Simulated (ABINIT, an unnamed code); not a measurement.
NaAsF6 (Fm-3m), treated twice.

Symmetry: Fm-3m, No. 225, cubic system. The conventional cell has a = 7.966 Å, b = 7.966 Å, c = 7.966 Å, α = 90.00°, β = 90.00°, γ = 90.00°. Na has 6 F at 2.24 Å nearest. Nearest to As lie 6 F at 1.74 Å. Nearest to F lie 1 As at 1.74 Å and 1 Na at 2.24 Å. Farther neighbours and most contacts between anions are not listed.

```xyz
8
Lattice="0.0000 3.9830 3.9830 3.9830 0.0000 3.9830 3.9830 3.9830 0.0000" Properties=species:S:1:pos:R:3 pbc="T T T"
Na    3.9830    3.9830    3.9830
As    0.0000    0.0000    0.0000
F     3.9830    3.9830    6.2265
F     3.9830    1.7396    3.9830
F     1.7396    3.9830    3.9830
F     3.9830    3.9830    1.7396
F     3.9830    6.2265    3.9830
F     6.2265    3.9830    3.9830
```

The cell and positions are those that the Materials Project relaxed with its own functionals (PBE, PBE+U or r2SCAN), kept fixed.

The first (ABINIT, G0W0 on LDA, norm-conserving files, 2×2×2 mesh, 116 bands, screening to 114.3 eV, Godby-Needs plasmon pole) moved the gap on the mesh from 5.29 eV to 10.54 eV.

**Question.** What gap does the second give (ABINIT, one-shot COHSEX on LDA, norm-conserving files, 2×2×2 mesh, 116 bands, screening to 114.3 eV, static)?

11.74 eV, that is +1.20 eV from the first. The static limit lacks the factor Z and usually overshoots.

In the one-shot COHSEX run levels were corrected at 1 k point alone, so a gap called «on the mesh» is the least over those, and an edge elsewhere would be missed.

The 2×2×2 mesh is coarse for this cell, which bears on the long-range parts of exchange and screening.

Measured cost of this study's runs, whether or not they are used above (ABINIT, LDA, NaAsF6, 8 atoms, cutoff 38 Ha), all on 4 MPI ranks of Arm Neoverse V2, shared host:

| run | k-mesh | bands | screening cutoff | frequencies | wall time |
| --- | --- | --- | --- | --- | --- |
| SCF | 4×4×4 | – | – | – | 42 s |
| states at fixed density | 2×2×2 | 260 | – | – | 1.9 min |
| screening | 2×2×2 | 116 | 4.2 Ha | plasmon pole | 23 s |
| G0W0 self-energy | 2×2×2 | 116 | 4.2 Ha | plasmon pole | 5.4 s |
| one-shot COHSEX self-energy | 2×2×2 | 116 | 4.2 Ha | – | 3.4 s |

Each time is that of one step. Some steps read the files of earlier runs, which need not all be listed here.

[Paths, hosts, dates, memory and timing lines, banners, echoed tables and standing remarks are left out of the program output.]

[Logs are printed without paths, hosts, clocks, repeated set-up lines and the standing remarks that a program may print on its own settings, such as how far it seeks lower states.]

[Runs of the session that timed out or met a known fault of the program may be left out.]

[Hosts, paths, dates, database ids (printed as entryN), source tags and the programs' standing remarks are cut or masked in the printed files.]

[G0W0 gaps are taken among the corrected bands and points alone; a level outside them can change the order at an edge.]

[Where the unnamed code stands beside ABINIT at settings called matched, ABINIT's density can come from a denser mesh and the files from another edition; pairs whose starting gaps differed by over 0.03 eV were left out, so agreement reads better than it is.]
